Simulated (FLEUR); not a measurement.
## Collinear magnetic orders of TbZn with FLEUR

Does TbZn prefer parallel or opposed moments?

Program: FLEUR MaX-R8.1. Level of theory: PBE with U = 6 eV on Tb f; all-electron FLAPW, Dirac cores, scalar-relativistic bands. Results are calculated unless marked as measured.

## 1. Set-up

It takes space group Pm-3m (No. 221, cubic). Conventional cell: a = 3.566 Å, b = 3.566 Å, c = 3.566 Å, α = 90.00°, β = 90.00°, γ = 90.00°. Nearest to Tb lie 8 Zn at 3.09 Å. Zn has 8 Tb at 3.09 Å nearest. Farther neighbours are not listed.

## 2. Order 1, typed as ferro +

The parallel start is the test of whether parallel moments hold. The U counters the self-interaction that shrinks the moments of a localised shell.

The file n_mmp_mat seeds the f occupations with whole cubic orbitals by Hund's first rule, so that the U acts from the first pass. inpgen writes inp.xml from crystal.txt; cutoffs, mixing, functional, smearing and local orbitals are then set in the file. The k list default-1 (kpts.xml, not shown) is a Γ-centred 6×6×6 mesh; where the ranks do not divide the number of points, some are split in two of half the weight.

File inp.xml:

```
<?xml version="1.0" encoding="UTF-8" standalone="no"?>
<fleurInput fleurInputVersion="0.39">
   <comment>
      TbZn
   </comment>
   <calculationSetup>
      <cutoffs Kmax="3.6" Gmax="10.8" GmaxXC="10.8" numbands="0"/>
      <scfLoop itmax="130" minDistance="0.0001" maxIterBroyd="15" imix="Anderson" alpha="0.05" precondParam="0.0" spinf="2.0" sdNocoIR="T"/>
      <coreElectrons ctail="T" frcor="F" kcrel="0" coretail_lmax="0"/>
      <xcFunctional name="pbe" relativisticCorrections="F"/>
      <magnetism jspins="2"/>
      <soc l_soc="F" theta="0.0" phi="0.0" spav="F"/>
      <expertModes spex="0" secvar="F"/>
      <geometryOptimization l_f="F" forcealpha="1.0" forcemix="BFGS" epsdisp="0.00001" epsforce="0.00001"/>
      <ldaU l_linMix="F" mixParam="0.05" spinf="1.0"/>
   </calculationSetup>
   <cell>
      <bzIntegration valenceElectrons="31.0" mode="hist" fermiSmearingEnergy="0.00293995">
         <kPointListSelection listName="default-1"/>
         <xi:include xmlns:xi="http://www.w3.org/2001/XInclude" href="kpts.xml"> </xi:include>
      </bzIntegration>
      <xi:include xmlns:xi="http://www.w3.org/2001/XInclude" href="sym.xml"> </xi:include>
      <bulkLattice scale="1.0">
         <bravaisMatrix>
            <row-1>    6.7387633603235990     0.0000000000000000     0.0000000000000000</row-1>
            <row-2>    0.0000000000000000     6.7387633603235990     0.0000000000000000</row-2>
            <row-3>    0.0000000000000000     0.0000000000000000     6.7387633603235990</row-3>
         </bravaisMatrix>
      </bulkLattice>
   </cell>
   <atomSpecies>
      <species name="Terbium (T6.000" element="Tb" atomicNumber="65">
         <mtSphere radius="2.8" gridPoints="925" logIncrement="0.014"/>
         <atomicCutoffs lmax="10" lnonsphr="8"/>
         <electronConfig flipSpins="F">
            <coreConfig>(1s1/2) (2s1/2) (2p1/2) (2p3/2) (3s1/2) (3p1/2) (3p3/2) (4s1/2) (3d3/2) (3d5/2) (4p1/2) (4p3/2) (4d3/2) (4d5/2)</coreConfig>
            <valenceConfig>(5s1/2) (5p1/2) (5p3/2) (6s1/2) (4f5/2) (4f7/2)</valenceConfig>
            <stateOccupation state="(4f5/2)" spinUp="3.0" spinDown="0.8571428571429"/>
            <stateOccupation state="(4f7/2)" spinUp="4.0" spinDown="1.1428571428571"/>
         </electronConfig>
         <energyParameters s="6" p="6" d="5" f="4"/>
         <ldaU l="3" U="6.0" J="0.0" l_amf="F"/>
         <lo type="SCLO" l="0" n="5" eDeriv="0"/>
         <lo type="SCLO" l="1" n="5" eDeriv="0"/>
      </species>
      <species name="Zinc (Zn)" element="Zn" atomicNumber="30">
         <mtSphere radius="2.8" gridPoints="925" logIncrement="0.014"/>
         <atomicCutoffs lmax="10" lnonsphr="8"/>
         <electronConfig flipSpins="F">
            <coreConfig>(1s1/2) (2s1/2) (2p1/2) (2p3/2) (3s1/2) (3p1/2) (3p3/2)</coreConfig>
            <valenceConfig>(4s1/2) (3d3/2) (3d5/2)</valenceConfig>
         </electronConfig>
         <energyParameters s="4" p="4" d="3" f="4"/>
      </species>
   </atomSpecies>
   <atomGroups>
      <atomGroup species="Terbium (T6.000">
         <relPos label="                   1">.0000000000 .0000000000 .0000000000</relPos>
         <force calculate="T" relaxXYZ="TTT"/>
      </atomGroup>
      <atomGroup species="Zinc (Zn)">
         <relPos label="                   2">1.000/2.000 1.000/2.000 1.000/2.000</relPos>
         <force calculate="T" relaxXYZ="TTT"/>
      </atomGroup>
   </atomGroups>
   <output dos="F" band="F" slice="F">
      <bandDOS minEnergy="-.5*Htr" maxEnergy="0.5*Htr" sigma="0.015" storeEVData="T"/>
      <plotting iplot="0" polar="F">
         <plot TwoD="T" vec1="  1.0  0.0  0.0" vec2="  0.0  1.0  0.0" vec3="  0.0  0.0  1.0" zero="  0.0  0.0  0.0" file="plot"/>
      </plotting>
      <moessbauerParams electricFieldGradient="F" isomerShift="F" coreHyperfine="F" valenceHyperfine="F"/>
   </output>
</fleurInput>
```

File crystal.txt:

```
TbZn
&input film=F cartesian=F /
3.56600000000  0.00000000000  0.00000000000
0.00000000000  3.56600000000  0.00000000000
0.00000000000  0.00000000000  3.56600000000
1.8897261246
1.0 1.0 1.0

2
65 0.00000000000  0.00000000000  0.00000000000 : 6.000
30 0.50000000000  0.50000000000  0.50000000000

&kpt div1=6 div2=6 div3=6 gamma=T /
```

On the command line:

```bash
OMP_NUM_THREADS=1 inpgen -f crystal.txt > inpgen.log  # inp.xml is then edited as shown
OMP_NUM_THREADS=1 mpirun -n 4 fleur_MPI > fleur.log
```

The program printed:

```text
Welcome to FLEUR        (www.flapw.de)
      MaX-Release 8.1          (www.max-centre.eu)

 ========== k-point set info ==========
 Selected k-point list: default-1
 k-point list type: mesh
 6 x 6 x 6
 Number of k points: 20

 ------------Calculation Setup---------------------------
 Number of MPI-tasks      :            4
 Number of PE/node        :            4
 Number of OMP-threads    :            1
 k-points in parallel     :            4
 pe's per k-point         :            1
 No of k-point loops      :            5
 Eigenvalue solver        :       lapack
 Number of basis functions:          292
 Approximate size of matrices (H+S) per k-point:         0.001 GB
 --------------------------------------------------------
 Iteration:     1   Distance:      44.40900514 me/bohr^3
 Iteration:     2   Distance:      34.95778226 me/bohr^3
 Iteration:     3   Distance:      34.35639518 me/bohr^3
 Iteration:     4   Distance:      26.45568031 me/bohr^3
 Iteration:     5   Distance:      12.95294157 me/bohr^3
 Iteration:     6   Distance:       5.27106655 me/bohr^3
 Iteration:     7   Distance:       2.73489376 me/bohr^3
 Iteration:     8   Distance:       0.94920306 me/bohr^3
 Iteration:     9   Distance:       0.86339415 me/bohr^3
 Iteration:    10   Distance:       0.19329351 me/bohr^3
 Iteration:    11   Distance:       0.17288145 me/bohr^3
 Iteration:    12   Distance:       0.13959059 me/bohr^3
 Iteration:    13   Distance:       0.03182176 me/bohr^3
 Iteration:    14   Distance:       0.02226629 me/bohr^3
 Iteration:    15   Distance:       0.00605608 me/bohr^3
 Iteration:    16   Distance:       0.00587849 me/bohr^3
 Iteration:    17   Distance:       0.00385030 me/bohr^3
 Iteration:    18   Distance:       0.00130527 me/bohr^3
 Iteration:    19   Distance:       0.00053730 me/bohr^3
 Iteration:    20   Distance:       0.00021340 me/bohr^3
 Iteration:    21   Distance:       0.00022423 me/bohr^3
 Iteration:    22   Distance:       0.00005026 me/bohr^3

 ********************************************************************
 Run finished successfully
 Stop message:
   all done
 ********************************************************************

--- out.xml (last complete iteration) ---
<iteration numberForCurrentRun="   22" overallNumber="   22">
         [... left out ...]
         <bandgap value="0.1421465269" units="eV"/>
         <sumValenceSingleParticleEnergies value="-4.5900339200" units="Htr"/>
         <FermiEnergy value="0.2891162917" units="Htr"/>
         <valenceDensity>
            <mtCharges spin="1">
               <mtCharge atomType="1" total="11.6970478" s="1.1104736" p="3.0105805" d="0.6007892" f="6.9736854"/>
               <mtCharge atomType="2" total="5.8900202" s="0.5003708" p="0.4202911" d="4.9579984" f="0.0080960"/>
            </mtCharges>
            <mtCharges spin="2">
               <mtCharge atomType="1" total="5.3777861" s="1.0981856" p="2.9695386" d="0.2997693" f="1.0088948"/>
               <mtCharge atomType="2" total="5.8496368" s="0.5249002" p="0.3792065" d="4.9392085" f="0.0042641"/>
            </mtCharges>
            <spinDependentCharge spin="1" total="18.8108580" interstitial="1.2237900" mtSpheres="17.5870680"/>
            <spinDependentCharge spin="2" total="12.1891420" interstitial="0.9617192" mtSpheres="11.2274229"/>
            <totalCharge value="31.0000000000"/>
         </valenceDensity>
         [... left out ...]
         <allElectronCharges>
            <spinDependentCharge spin="1" total="50.8108579" interstitial="1.2239049" mtSpheres="49.5869531"/>
            <spinDependentCharge spin="2" total="44.1891420" interstitial="0.9618350" mtSpheres="43.2273070"/>
            <totalCharge value="94.9999999810"/>
         </allElectronCharges>
         <magneticMomentsInMTSpheres units="muBohr">
            <globalMagMoment atomType="1" vec="0.00000   0.00000   6.31926"/>
            <localMagMoment atomType="1" vec="0.00000   0.00000   6.31926"/>
            <globalMagMoment atomType="2" vec="0.00000   0.00000   0.04038"/>
            <localMagMoment atomType="2" vec="0.00000   0.00000   0.04038"/>
         </magneticMomentsInMTSpheres>
         <moessbauerParams unitsHFF="kG" unitsIS="e/bohr^3" unitsEFG="Htr/bohr^2">
         </moessbauerParams>
         <totalEnergy value="   -13515.2475557310" units="Htr">
            <sumOfEigenvalues value="    -8236.8895048154">
               <coreElectrons value="-8232.2994708954"/>
               <valenceElectrons value="-4.5900339200"/>
            </sumOfEigenvalues>
            <densityCoulombPotentialIntegral value="-22453.9885274068"/>
            <densityEffectivePotentialIntegral value="-22883.6557641560"/>
            <chargeDenXCDenIntegral value="-329.0828762819"/>
            <FockExchangeEnergyValence value="0.0000000000"/>
            <FockExchangeEnergyCore value="0.0000000000"/>
            <atomTypeDependentContributions atomType="1">
               <electronNucleiInteractionDifferentMTs value="14404.2590739549"/>
               <MadelungTerm value="-29.9644787693"/>
            </atomTypeDependentContributions>
            <atomTypeDependentContributions atomType="2">
               <electronNucleiInteractionDifferentMTs value="2166.2338485256"/>
               <MadelungTerm value="-6.3532422962"/>
            </atomTypeDependentContributions>
            <dftUCorrection value="-0.8739684597"/>
            <tkbTimesEntropy value="0.0010546111"/>
            <freeEnergy value="-13515.2486103421"/>
            <extrapolationTo0K value="-13515.2480830365"/>
         </totalEnergy>
         <ldaUDensityMatrix>
            <densityMatrixFor spin="1" atomType="1" uIndex="1" l="3" U="6.00000000" J="0.00000000">
               (+0.99625,+0.00000) (+0.00000,+0.00000) (+0.00000,+0.00000) (+0.00000,+0.00000) (-0.00069,+0.00000) (+0.00000,+0.00000) (+0.00000,+0.00000)
               (+0.00000,+0.00000) (+0.99614,+0.00000) (+0.00000,+0.00000) (+0.00000,+0.00000) (+0.00000,+0.00000) (+0.00099,+0.00000) (+0.00000,+0.00000)
               (+0.00000,+0.00000) (+0.00000,+0.00000) (+0.99660,+0.00000) (+0.00000,+0.00000) (+0.00000,+0.00000) (+0.00000,+0.00000) (-0.00069,+0.00000)
               (+0.00000,+0.00000) (+0.00000,+0.00000) (+0.00000,+0.00000) (+0.99571,+0.00000) (+0.00000,+0.00000) (+0.00000,+0.00000) (+0.00000,+0.00000)
               (-0.00069,+0.00000) (+0.00000,+0.00000) (+0.00000,+0.00000) (+0.00000,+0.00000) (+0.99660,+0.00000) (+0.00000,+0.00000) (+0.00000,+0.00000)
               (+0.00000,+0.00000) (+0.00099,+0.00000) (+0.00000,+0.00000) (+0.00000,+0.00000) (+0.00000,+0.00000) (+0.99614,+0.00000) (+0.00000,+0.00000)
               (+0.00000,+0.00000) (+0.00000,+0.00000) (-0.00069,+0.00000) (+0.00000,+0.00000) (+0.00000,+0.00000) (+0.00000,+0.00000) (+0.99625,+0.00000)
            </densityMatrixFor>
            <densityMatrixFor spin="2" atomType="1" uIndex="1" l="3" U="6.00000000" J="0.00000000">
               (+0.00284,+0.00000) (+0.00000,+0.00000) (+0.00000,+0.00000) (+0.00000,+0.00000) (-0.00131,+0.00000) (+0.00000,+0.00000) (+0.00000,+0.00000)
               (+0.00000,+0.00000) (+0.49718,+0.00000) (+0.00000,+0.00000) (+0.00000,+0.00000) (+0.00000,+0.00000) (-0.49264,+0.00000) (+0.00000,+0.00000)
               (+0.00000,+0.00000) (+0.00000,+0.00000) (+0.00352,+0.00000) (+0.00000,+0.00000) (+0.00000,+0.00000) (+0.00000,+0.00000) (-0.00131,+0.00000)
               (+0.00000,+0.00000) (+0.00000,+0.00000) (+0.00000,+0.00000) (+0.00182,+0.00000) (+0.00000,+0.00000) (+0.00000,+0.00000) (+0.00000,+0.00000)
               (-0.00131,+0.00000) (+0.00000,+0.00000) (+0.00000,+0.00000) (+0.00000,+0.00000) (+0.00352,+0.00000) (+0.00000,+0.00000) (+0.00000,+0.00000)
               (+0.00000,+0.00000) (-0.49264,+0.00000) (+0.00000,+0.00000) (+0.00000,+0.00000) (+0.00000,+0.00000) (+0.49718,+0.00000) (+0.00000,+0.00000)
               (+0.00000,+0.00000) (+0.00000,+0.00000) (-0.00131,+0.00000) (+0.00000,+0.00000) (+0.00000,+0.00000) (+0.00000,+0.00000) (+0.00284,+0.00000)
            </densityMatrixFor>
         </ldaUDensityMatrix>
         <ldaUDensityMatrixConvergence>
            <distance spin="1" distance="0.000000"/>
            <distance spin="2" distance="0.000001"/>
         </ldaUDensityMatrixConvergence>
         <densityConvergence units="me/bohr^3">
            <chargeDensity spin="1" distance="0.0000319290"/>
            <chargeDensity spin="2" distance="0.0000352436"/>
            <overallChargeDensity distance="0.0000502601"/>
            <spinDensity distance="0.0000446887"/>
         </densityConvergence>
      </iteration>
```

The job ended after 23 s (4 MPI ranks of Intel Xeon Platinum 8259CL at 2.50GHz (Skylake/Cascade Lake), shared host; peak memory 0.27 GiB).

Numbers from this step:

```yaml
free_energy: -367768.6501 eV
program_s_band_gap_on_this_mesh_in_a_metal_only_a_level_spacing: 0.1421 eV
magnetization: 6.622 μB
final_state: ferromagnetic
largest_moment: 6.319 μB
```

After 22 cycles the largest moment stands at 6.32 μB.

(Part 1 of 3 ends here.)

[Logs and program files are shortened in this print: banners, set-up blocks, solver, clock and traceback lines can be left out without a mark of their own.]

[Logs are printed without paths, hosts, clocks, repeated set-up lines and the standing remarks that a program may print on its own settings, such as how far it seeks lower states.]

[Hosts, paths, dates, database ids (printed as entryN), source tags and the programs' standing remarks are cut or masked in the printed files.]

[Where a cell is said to come from a database of computed structures, the database is the Materials Project.]
